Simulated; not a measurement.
**Collinear magnetic orders of EuAs2Pd2**

Aim: find out whether EuAs2Pd2 carries moments, and which collinear order costs least.

Calculated with an electronic-structure code; PBEsol with U = 7.8 eV on Eu f; plane-wave spin-polarised DFT, collinear, default PAW files, self-consistent single point.

### 1. Set-up

The structure is triclinic, space group P-1 (No. 2). Conventional cell: a = 4.335 Å, b = 4.335 Å, c = 5.997 Å, α = 111.11°, β = 111.08°, γ = 90.13°. Nearest to Eu lie 10 As at 3.30 to 3.91 Å and 8 Pd at 3.36 to 3.38 Å. Nearest to As lie 1 As at 2.50 Å and 4 Pd at 2.54 to 2.55 Å and 5 Eu at 3.30 to 3.91 Å. Pd has 4 As at 2.54 to 2.55 Å and 4 Pd at 3.04 to 3.10 Å and 4 Eu at 3.36 to 3.38 Å nearest. Farther neighbours are not listed.

### 2. Start 1: ferro +

The density is converged from the given moments; the state reached depends on that start.

All moments start parallel, the simplest order.

input.yaml

```yaml
crystal:
  lattice:
    - [4.3347151346, 0.0, 0.0]
    - [-0.009880927, 4.3348614, 0.0]
    - [-2.1571497736, -2.1647555705, 5.1597190882]
  atoms:
    - { symbol: Eu, position: [0.0, 0.5, 0.5], spin: 7.0 }
    - { symbol: As, position: [0.37600487, 0.87861034, 0.25776568] }
    - { symbol: As, position: [0.62399513, 0.12138966, 0.74223432] }
    - { symbol: Pd, position: [0.74625055, 0.75062443, 0.99914465] }
    - { symbol: Pd, position: [0.25374945, 0.24937557, 0.00085535] }
magnetization:
  spin_polarized: true
kpoints:
  mp_grid: { grid: [10, 10, 8] }
hamiltonian:
  xc: pbesol
  hubbard:
    sites: [{ species: Eu, l: f, u_eff: 7.8 }]
    projectors: ortho-atomic
scf:
  occupations: { method: fermi_dirac, width: 0.1 }
  lower_state_search: "off"
checkpoint:
  write: ground.run
  compress: false
  write_wavefunctions: false
  write_every: 100000
```

On the command line:

```bash
$ dft run input.yaml --threads 4 --pin off --max-ram 8192MiB --backend cpu --events-out ev --progress --plain --runs-dir out
```

Numbers of over 12 decimals in the logs are rounded to 6 here.

Log:

```text
Engine: dft, aarch64-unknown-linux-gnu
Pseudopotentials: kind: paw
Pseudopotential: Eu, paw, valence charge 17, recommended cutoff 420 eV (normal), Eu.paw
Pseudopotential: As, paw, valence charge 15, recommended cutoff 420 eV (normal), As.paw
Pseudopotential: Pd, paw, valence charge 18, recommended cutoff 420 eV (normal), Pd.paw
Functional definition: PBEsol
  exchange = pbesol_x
  correlation = pbesol_c
Crystal: 5 atoms, lattice volume = 96.953 Å³
Basis set: ecut = 420 eV, 1873 PW (Γ)
Bands: 54, of which v1, the nominal top of the filled ones, is band 42 counted from 1 (41 counted from 0)
Symmetry: 2 space group operations
Space group: P-1 (ITA 2), of the structure as read, at distance tolerance 4.6e-5 Å
Magnetic group: BNS 2.4 (UNI 4), of the structure as read, at distance tolerance 4.6e-5 Å
k-points: 404 of 800
Non-local potential: Eu, projectors of the file, l = 0: 3, l = 1: 2, l = 2: 2, l = 3: 3
Non-local potential: As, projectors of the file, l = 0: 2, l = 1: 2, l = 2: 3, l = 3: 1
Non-local potential: Pd, projectors of the file, l = 0: 2, l = 1: 2, l = 2: 2, l = 3: 1
PAW form: soft (Blöchl's): semilocal exchange-correlation on the pseudo side does not see the compensation charge
PAW frozen core: Eu, regenerated for the run's functional, and the local potential with it (the file was generated under x = pbe(κ = 0.804, μ = 0.219515), c = pbe(β = 0.066725))
PAW frozen core: As, regenerated for the run's functional, and the local potential with it (the file was generated under x = pbe(κ = 0.804, μ = 0.219515), c = pbe(β = 0.066725))
PAW frozen core: Pd, regenerated for the run's functional, and the local potential with it (the file was generated under x = pbe(κ = 0.804, μ = 0.219515), c = pbe(β = 0.066725))
PAW one-centre angular grid: Eu, 590 points (default); XC on 64 Gauss nodes
PAW one-centre angular grid: As, 590 points (default); XC on 64 Gauss nodes
PAW one-centre angular grid: Pd, 590 points (default); XC on 64 Gauss nodes
Initial density: superposition of atomic densities (chi_scale 0.1, normalization cell)
Starting moments: Σ|m| = 7 μB on 1 of 5 sites
Initial wavefunctions: pseudopotential atomic-orbital guess
Functional: x = pbesol(κ = 0.804, μ = 0.123457), c = pbesol(β = 0.046)
SCF iter   1: F=—  HF=-32113.599105 eV  |F-HF|=—  |Δ(HF+E_count)|=         —  Δρ=2.34e-1 (↑2.34e-1 ↓1.84e-1)  dr2=7.60e1  dr2_m=2.99e1  M=7.911 μB ∫|m|=8.146 μB  β_m=1.00  ethr=3.10e-3  ⟨swp⟩=5.8  Hψ=145994  notcnv=0
preconditioner: auto → Kerker (q_TF=auto, 2.659 Å⁻¹)  [metal: Δε(μ)=0.001 eV  Ē_g=9.793 eV  σ=0.100 eV  W_gap=0.00  n_scr=32 (ndim 8)  ℏωp=25.3 eV  f_vac=0.000  D(μ)=5.16/eV (n_scr^D=36)]
spin=Collinear: Kerker preconditioning applied to the charge; magnetization (m = ρ↑ − ρ↓) channel mixes plain (no charge-response kernel on spin).
SCF iter   2: F=—  HF=-32099.263726 eV  |F-HF|=—  |Δ(HF+E_count)|=    1.43e1  Δρ=4.36e-2 (↑4.36e-2 ↓2.59e-2)  dr2=3.20e0  dr2_m=6.42e-1  M=7.156 μB ∫|m|=7.421 μB  β_m=1.00  ethr=3.10e-3  ⟨swp⟩=3.4  Hψ=114139  notcnv=0  defer=2615
SCF iter   3: F=—  HF=-32102.810329 eV  |F-HF|=—  |Δ(HF+E_count)|=    3.55e0  Δρ=2.10e-2 (↑2.10e-2 ↓1.32e-2)  dr2=1.10e0  dr2_m=4.59e-2  M=7.066 μB ∫|m|=7.265 μB  β_m=1.00  ethr=3.10e-3  ⟨swp⟩=2.3  Hψ=69447  notcnv=0  defer=3517
SCF iter   4: F=—  HF=-32103.934846 eV  |F-HF|=—  |Δ(HF+E_count)|=    1.12e0  Δρ=1.88e-2 (↑1.88e-2 ↓7.79e-3)  dr2=5.13e-1  dr2_m=5.15e-2  M=6.989 μB ∫|m|=7.145 μB  β_m=0.30  ethr=1.32e-3  ⟨swp⟩=3.9  Hψ=86859  notcnv=0  defer=3630
SCF iter   5: F=—  HF=-32106.119970 eV  |F-HF|=—  |Δ(HF+E_count)|=    2.19e0  Δρ=3.92e-3 (↑3.47e-3 ↓3.92e-3)  dr2=5.63e-2  dr2_m=4.35e-3  M=7.031 μB ∫|m|=7.182 μB  β_m=1.00  ethr=6.18e-4  ⟨swp⟩=3.2  Hψ=78375  notcnv=0  defer=3311
SCF iter   6: F=—  HF=-32106.923853 eV  |F-HF|=—  |Δ(HF+E_count)|=   8.04e-1  Δρ=2.62e-3 (↑2.62e-3 ↓2.41e-3)  dr2=3.91e-2  dr2_m=2.29e-4  M=7.033 μB ∫|m|=7.172 μB  β_m=1.00  ethr=6.78e-5  ⟨swp⟩=2.5  Hψ=86631  notcnv=0  defer=3285
SCF iter   7: F=—  HF=-32107.260139 eV  |F-HF|=—  |Δ(HF+E_count)|=   3.36e-1  Δρ=1.24e-3 (↑1.19e-3 ↓1.24e-3)  dr2=9.17e-3  dr2_m=1.55e-4  M=7.026 μB ∫|m|=7.161 μB  β_m=1.00  ethr=4.71e-5  ⟨swp⟩=2.3  Hψ=74303  notcnv=0  defer=3285
SCF iter   8: F=—  HF=-32107.390525 eV  |F-HF|=—  |Δ(HF+E_count)|=   1.30e-1  Δρ=1.46e-3 (↑1.46e-3 ↓4.78e-4)  dr2=1.32e-3  dr2_m=6.32e-4  M=7.021 μB ∫|m|=7.154 μB  β_m=0.30  ethr=1.10e-5  ⟨swp⟩=2.2  Hψ=76370  notcnv=0  defer=3282
SCF iter   9: F=—  HF=-32107.449454 eV  |F-HF|=—  |Δ(HF+E_count)|=   5.89e-2  Δρ=7.69e-4 (↑7.69e-4 ↓5.40e-4)  dr2=1.54e-4  dr2_m=3.48e-4  M=7.023 μB ∫|m|=7.154 μB  β_m=0.30  ethr=1.59e-6  ⟨swp⟩=2.3  Hψ=68441  notcnv=0  defer=3282
Mixer restart at iter 9: flushing history
spin-set hold released at iteration 9 (site moments contracting): the magnetisation degrees of freedom join the quasi-Newton model from the next iteration; the mixer history was flushed
SCF iter  10: F=—  HF=-32107.478599 eV  |F-HF|=—  |Δ(HF+E_count)|=   2.91e-2  Δρ=5.72e-4 (↑5.24e-4 ↓5.72e-4)  dr2=3.73e-5  dr2_m=2.50e-4  M=7.024 μB ∫|m|=7.154 μB  β_m=0.65  ethr=1.86e-7  ⟨swp⟩=2.8  Hψ=73673  notcnv=0  defer=3282
SCF iter  11: F=—  HF=-32107.508257 eV  |F-HF|=—  |Δ(HF+E_count)|=   2.97e-2  Δρ=6.59e-4 (↑6.59e-4 ↓2.36e-4)  dr2=1.58e-4  dr2_m=1.73e-4  M=7.024 μB ∫|m|=7.151 μB  β_m=0.56  ethr=4.50e-8  ⟨swp⟩=3.5  Hψ=105172  notcnv=0  defer=3282
SCF iter  12: F=—  HF=-32107.508130 eV  |F-HF|=—  |Δ(HF+E_count)|=   1.27e-4  Δρ=1.86e-4 (↑1.68e-4 ↓1.86e-4)  dr2=2.90e-6  dr2_m=2.74e-5  M=7.025 μB ∫|m|=7.152 μB  β_m=0.77  ethr=4.50e-8  ⟨swp⟩=2.2  Hψ=68059  notcnv=0  defer=3282
SCF iter  13: F=—  HF=-32107.508155 eV  |F-HF|=—  |Δ(HF+E_count)|=   2.50e-5  Δρ=6.85e-5 (↑6.85e-5 ↓4.18e-5)  dr2=9.36e-7  dr2_m=2.59e-6  M=7.025 μB ∫|m|=7.152 μB  β_m=0.88  ethr=3.50e-9  ⟨swp⟩=2.4  Hψ=70470  notcnv=0  defer=3282
SCF iter  14: F=—  HF=-32107.508156 eV  |F-HF|=—  |Δ(HF+E_count)|=   6.46e-7  Δρ=4.93e-6 (↑4.93e-6 ↓4.77e-6)  dr2=1.62e-7  dr2_m=1.01e-9  M=7.025 μB ∫|m|=7.153 μB  β_m=0.76  ethr=1.13e-9  ⟨swp⟩=2.2  Hψ=69647  notcnv=0  defer=3282
iter 15 met the thresholds in force, and the SCF goes on: an eigenvalue changes by 0.77 meV, over its tolerance of 0.50 meV (output.eigenvalues, Limitations)
SCF iter  15: F=-32107.508156 eV  HF=-32107.508156 eV  |F-HF|=3.67e-8  |Δ(HF+E_count)|=   9.28e-8  Δρ=3.13e-6 (↑2.95e-6 ↓3.13e-6)  dr2=6.40e-8  dr2_m=7.59e-10  M=7.025 μB ∫|m|=7.153 μB  β_m=0.88  ethr=1.20e-10  ⟨swp⟩=12.1  Hψ=177058  notcnv=0
SCF iter  16: F=-32107.508156 eV  HF=-32107.508156 eV  |F-HF|=9.85e-9  |Δ(HF+E_count)|=   1.05e-8  Δρ=1.25e-6 (↑1.25e-6 ↓1.22e-6)  dr2=1.13e-8  dr2_m=3.09e-11  M=7.025 μB ∫|m|=7.153 μB  ethr=7.71e-11  ⟨swp⟩=1.5  Hψ=108865  notcnv=0
SCF 1 converged in 16 iterations: F = -32107.508156 eV  dr2 = 1.13e-8
  greatest PAW one-centre occupation: 1.000 electrons in one spin orbital (limit 2), on the Eu atom at site 0 (counted from 0), in its partial waves of l = 0
SCF converged after 16 iterations
an eigenvalue changed by more than its tolerance at an iteration that met the thresholds in force, so the SCF went on 1 time: the last check found none over its tolerance
Magnetization: 7.0251 μB (45.0126 up, 37.9874 down)
Absolute magnetization: 7.1511 μB (∫|ρ↑−ρ↓|, with the PAW one-centre terms)
Spin contamination: 0.0998 ħ² per cell (⟨S²⟩ above its minimum at these occupations)
Per-site moments (μB) at R_I (Å): [(6.935524, 1.359922), (-0.015279, 1.031199), (-0.015279, 1.031199), (-0.010604, 1.046624), (-0.010604, 1.046624)]
Free energy (F): -32107.508156 eV
Harris-Foulkes:  -32107.508156 eV  (|F-HF|=9.85e-9)
Internal energy: -32107.440555 eV  (E = F + TS)
E sigma→0 (E₀):  -32107.474355 eV
Entropy (-TS):   -0.067601 eV (-13.520 meV/atom)
Fermi energy:    14.945830 eV
--- Per-component energies (eV) ---
  E_band       = -756.027549
  E_kinetic    = 1587.860006
  E_local      = -9320.459640  (includes V_loc(G=0)·N_el)
  E_nonlocal   = -410.309135
  E_hartree    = 4315.493202
  E_xc         = -669.241616
  E_vxc        = -784.202984  (∫ρ·V_xc dr)
  E_hubbard    = 0.208090  (on-site DFT+U / exact-exchange correction)
  E_vhub       = -26.744220  (the Hubbard potential's part of the band-sum identity)
  E_paw        = -17251.461525  (= ΣΔE_a)
  E_vpaw       = -433.165210  (= ΣTr[D̂ρ^β])
  E_aug_tail   = 0.000429  (compensation charges beyond the density's cutoff)
  E_ewald      = -10362.655103
  E_core_change = 3.124737  (= ΣΔE_core)
  E_smearing   = -0.067601  (= −TS)
  E_closure    = 0.000000  (closes the sum)
  Σ components = -32107.508156   (vs F -32107.508156, Δ=0.00e0)
Occupation matrices written to <dir>
```

The job ended after 2.2 min (4 threads of Arm Neoverse V1, shared host; peak memory 3.1 GiB).

In the SCF lines HF is the Harris–Foulkes energy and dr2 the Hartree energy of the density residual, in eV; the loop may stop once dr2 is under the threshold and the program's other checks hold. Hψ counts applications of the Hamiltonian.

Site moment by atom:

| atom | site moment (μB) |
| --- | --- |
| Eu1 | 6.94 |
| As2 | -0.02 |
| As3 | -0.02 |
| Pd4 | -0.01 |
| Pd5 | -0.01 |

The run ends ferromagnetic, with moments up to 6.94 μB.

### 3. Start 2: antiferro q=(1/2,1/2,0) +−

Wavevectors q are in fractions of the reciprocal vectors of the first cell as typed.

Opposed moments come next; the k mesh has the same density, so that energies compare.

The cell is doubled to 10 atoms to hold this order.

input.yaml, the sections that differ from step 2:

```yaml
crystal:
  lattice:
    - [8.6694302692, 0.0, 0.0]
    - [4.3248342076, 4.3348614, 0.0]
    - [-2.1571497736, -2.1647555705, 5.1597190882]
  atoms:
    - { symbol: Eu, position: [0.75, 0.5, 0.5], spin: 7.0 }
    - { symbol: Eu, position: [0.25, 0.5, 0.5], spin: -7.0 }
    - { symbol: As, position: [0.748697265, 0.87861034, 0.25776568] }
    - { symbol: As, position: [0.248697265, 0.87861034, 0.25776568] }
    - { symbol: As, position: [0.251302735, 0.12138966, 0.74223432] }
    - { symbol: As, position: [0.751302735, 0.12138966, 0.74223432] }
    - { symbol: Pd, position: [0.99781306, 0.75062443, 0.99914465] }
    - { symbol: Pd, position: [0.49781306, 0.75062443, 0.99914465] }
    - { symbol: Pd, position: [0.00218694, 0.24937557, 0.00085535] }
    - { symbol: Pd, position: [0.50218694, 0.24937557, 0.00085535] }
kpoints:
  mp_grid: { grid: [5, 10, 8] }
# magnetization, hamiltonian, scf, checkpoint: as in step 2
```

Log:

```text
[...]
Crystal: 10 atoms, lattice volume = 193.906 Å³
Basis set: ecut = 420 eV, 3779 PW (Γ)
Bands: 108, of which v1, the nominal top of the filled ones, is band 83 counted from 1 (82 counted from 0)
Symmetry: 2 space group operations
[...]
k-points: 202 of 400
[...]
Starting moments: Σ|m| = 14 μB on 2 of 10 sites
Starting magnetic order: antiferromagnet; a translation exchanges its spin sublattices: spin-degenerate at every k-point
[...]
SCF iter   1: F=—  HF=-64227.345511 eV  |F-HF|=—  |Δ(HF+E_count)|=         —  Δρ=2.10e-1 (↑2.10e-1 ↓2.10e-1)  dr2=1.50e2  dr2_m=5.98e1  M=0.000 μB ∫|m|=16.289 μB  β_m=1.00  ethr=3.10e-3  ⟨swp⟩=5.8  Hψ=75152  notcnv=0  defer=5
[...]
SCF iter  15: F=-64215.017928 eV  HF=-64215.017928 eV  |F-HF|=3.52e-9  |Δ(HF+E_count)|=   1.27e-7  Δρ=9.59e-7 (↑9.59e-7 ↓9.59e-7)  dr2=5.71e-9  dr2_m=5.67e-10  M=0.000 μB ∫|m|=14.249 μB  ethr=6.02e-11  ⟨swp⟩=3.0  Hψ=70814  notcnv=0
SCF 1 converged in 15 iterations: F = -64215.017928 eV  dr2 = 5.71e-9
[...]
SCF converged after 15 iterations
Magnetization: 0.0000 μB (83.0000 up, 83.0000 down)
Absolute magnetization: 14.2538 μB (∫|ρ↑−ρ↓|, with the PAW one-centre terms)
[...]
Per-site moments (μB) at R_I (Å): [(6.936568, 1.359922), (-6.936568, 1.359922), (2.1008481174006087e-6, 1.031199), (-2.100848117221617e-6, 1.031199), (-2.1008481172620375e-6, 1.031199), (2.1008481171630697e-6, 1.031199), (-0.000428233, 1.046624), (0.000428233, 1.046624), (0.000428233, 1.046624), (-0.000428233, 1.046624)]
Free energy (F): -64215.017928 eV
[...]
Internal energy: -64214.882845 eV  (E = F + TS)
E sigma→0 (E₀):  -64214.950386 eV
Entropy (-TS):   -0.135083 eV (-13.508 meV/atom)
Fermi energy:    14.946152 eV
[...]
Occupation matrices written to <dir>
```

It took 2.4 min on 4 threads; peak memory 5.5 GiB.

Site moment by atom:

```csv
atom,site moment (μB)
Eu1,6.94
Eu2,-6.94
As3,0.00
As4,0.00
As5,0.00
As6,0.00
Pd7,0.00
Pd8,0.00
Pd9,0.00
Pd10,0.00
```

The run ends antiferromagnetic, with moments up to 6.94 μB, 0.162 meV an atom below the first run in free energy.

### 4. Order 3, typed as antiferro q=(0,0,1/2) +−

The density is converged from the given moments; the state reached depends on that start.

The cell is doubled to 10 atoms to hold this order.

This run holds the same structure in another cell (a 8.669 → 4.335 Å, b 6.123 → 4.335 Å, c 5.997 → 11.994 Å, α 120.6 → 111.1°, γ 45.1 → 90.1°).

input.yaml, the sections that differ from step 3:

```yaml
crystal:
  lattice:
    - [4.3347151346, 0.0, 0.0]
    - [-0.009880927, 4.3348614, 0.0]
    - [-4.3142995472, -4.329511141, 10.3194381764]
  atoms:
    - { symbol: Eu, position: [0.0, 0.5, 0.25], spin: 7.0 }
    - { symbol: Eu, position: [0.0, 0.5, 0.75], spin: -7.0 }
    - { symbol: As, position: [0.37600487, 0.87861034, 0.12888284] }
    - { symbol: As, position: [0.37600487, 0.87861034, 0.62888284] }
    - { symbol: As, position: [0.62399513, 0.12138966, 0.37111716] }
    - { symbol: As, position: [0.62399513, 0.12138966, 0.87111716] }
    - { symbol: Pd, position: [0.74625055, 0.75062443, 0.499572325] }
    - { symbol: Pd, position: [0.74625055, 0.75062443, 0.999572325] }
    - { symbol: Pd, position: [0.25374945, 0.24937557, 0.000427675] }
    - { symbol: Pd, position: [0.25374945, 0.24937557, 0.500427675] }
kpoints:
  mp_grid: { grid: [10, 10, 4] }
# magnetization, hamiltonian, scf, checkpoint: as in step 3
```

Log:

```text
[...]
Crystal: 10 atoms, lattice volume = 193.906 Å³
Basis set: ecut = 420 eV, 3787 PW (Γ)
Bands: 108, of which v1, the nominal top of the filled ones, is band 83 counted from 1 (82 counted from 0)
Symmetry: 2 space group operations
[...]
k-points: 204 of 400
[...]
Starting moments: Σ|m| = 14 μB on 2 of 10 sites
[...]
Free energy (F): -64215.019140 eV
[...]
Internal energy: -64214.883701 eV  (E = F + TS)
E sigma→0 (E₀):  -64214.951421 eV
Entropy (-TS):   -0.135439 eV (-13.544 meV/atom)
Fermi energy:    14.944863 eV
[...]
Occupation matrices written to <dir>
[key lines of the parts left out:]
SCF converged after 15 iterations
Magnetization: 0.0000 μB (83.0000 up, 83.0000 down)
```

The job ended after 4 min (4 threads; peak memory 6 GiB).

Site moment by atom:

| atom | site moment (μB) |
| --- | --- |
| Eu1 | 6.94 |
| Eu2 | -6.94 |
| As3 | -0.01 |
| As4 | 0.01 |
| As5 | -0.01 |
| As6 | 0.01 |
| Pd7 | 0.00 |
| Pd8 | 0.00 |
| Pd9 | 0.00 |
| Pd10 | 0.00 |

The run ends antiferromagnetic, with moments up to 6.94 μB, 0.283 meV an atom below the first run in free energy.

### 5. Order 4, typed as antiferro q=(0,1/2,0) +−

The cell is doubled to 10 atoms to hold this order.

This run holds the same structure in another cell (b 4.335 → 8.670 Å, c 11.994 → 5.997 Å).

input.yaml, the sections that differ from step 4:

```yaml
crystal:
  lattice:
    - [4.3347151346, 0.0, 0.0]
    - [-0.019761854, 8.6697228, 0.0]
    - [-2.1571497736, -2.1647555705, 5.1597190882]
  atoms:
    - { symbol: Eu, position: [0.0, 0.25, 0.5], spin: 7.0 }
    - { symbol: Eu, position: [0.0, 0.75, 0.5], spin: -7.0 }
    - { symbol: As, position: [0.37600487, 0.43930517, 0.25776568] }
    - { symbol: As, position: [0.37600487, 0.93930517, 0.25776568] }
    - { symbol: As, position: [0.62399513, 0.06069483, 0.74223432] }
    - { symbol: As, position: [0.62399513, 0.56069483, 0.74223432] }
    - { symbol: Pd, position: [0.74625055, 0.375312215, 0.99914465] }
    - { symbol: Pd, position: [0.74625055, 0.875312215, 0.99914465] }
    - { symbol: Pd, position: [0.25374945, 0.124687785, 0.00085535] }
    - { symbol: Pd, position: [0.25374945, 0.624687785, 0.00085535] }
kpoints:
  mp_grid: { grid: [10, 5, 8] }
# magnetization, hamiltonian, scf, checkpoint: as in step 4
```

Log:

```text
[...]
Crystal: 10 atoms, lattice volume = 193.906 Å³
Basis set: ecut = 420 eV, 3777 PW (Γ)
Bands: 108, of which v1, the nominal top of the filled ones, is band 83 counted from 1 (82 counted from 0)
Symmetry: 2 space group operations
[...]
k-points: 202 of 400
[...]
Starting moments: Σ|m| = 14 μB on 2 of 10 sites
[...]
Free energy (F): -64215.023261 eV
[...]
Internal energy: -64214.888391 eV  (E = F + TS)
E sigma→0 (E₀):  -64214.955826 eV
Entropy (-TS):   -0.134870 eV (-13.487 meV/atom)
Fermi energy:    14.946099 eV
[...]
Occupation matrices written to <dir>
[key lines of the parts left out:]
SCF converged after 16 iterations
Magnetization: 0.0000 μB (83.0000 up, 83.0000 down)
```

Run time: 2.7 min. Hardware: 4 threads; peak memory 5.5 GiB.

The run ends antiferromagnetic, with moments up to 6.94 μB, 0.695 meV an atom below the first run in free energy.

### 6. The states side by side

Lowest of the starts tried; no proof of the ground state. Ranking, by row:

```csv
typed order,final state,order kept,energy over the lowest (meV an atom),energy (meV a magnetic atom),largest moment (μB),net moment (μB a cell),atoms
"antiferro q=(0,1/2,0) +-",antiferromagnetic,yes,0,0,6.943,0,10
"antiferro q=(0,0,1/2) +-",antiferromagnetic,yes,0.412,2.061,6.937,0,10
"antiferro q=(1/2,1/2,0) +-",antiferromagnetic,yes,0.533,2.667,6.937,0,10
ferro +,ferromagnetic,yes,0.695,3.475,6.936,7.025,5
```

### 7. Results

```
lowest state found                : antiferromagnetic (typed antiferro q=(0,1/2,0) +−)
largest site moment in that state : 6.94 μB
net moment a cell in that state   : 0 μB
next state                        : antiferromagnetic, 2.06 meV a magnetic atom higher
```

What this shows: Of the runs that finished, the antiferromagnetic state from the start «antiferro q=(0,1/2,0) +−» lies lowest, with moments up to 6.94 μB, 2.1 meV a magnetic atom below the next, another antiferromagnetic state. The moments on Eu change by no more than 1 % between the orders, so they keep their size.

Caveats: Only free energies at a smearing of 0.1 eV are compared; with states at the Fermi level the differences shift at zero width. Only 4 distinct collinear end states were compared; further patterns, canted and longer-period orders are not in the ranking. The cell is a computed entry of a database, at its computed volume; whether it is the phase that this substance takes at low temperature was not checked, so the results belong to this structure alone. The program's own search for lower states was off in the run that this rests on. The 4f shell is half filled, so it carries no orbital moment to first order.

[Logs and program files are shortened in this print: banners, set-up blocks, solver, clock and traceback lines can be left out without a mark of their own.]

[Logs are printed without paths, hosts, clocks, repeated set-up lines and the standing remarks that a program may print on its own settings, such as how far it seeks lower states.]

[Hosts, paths, dates, database ids (printed as entryN), source tags and the programs' standing remarks are cut or masked in the printed files.]

[Where a cell is said to come from a database of computed structures, the database is the Materials Project.]
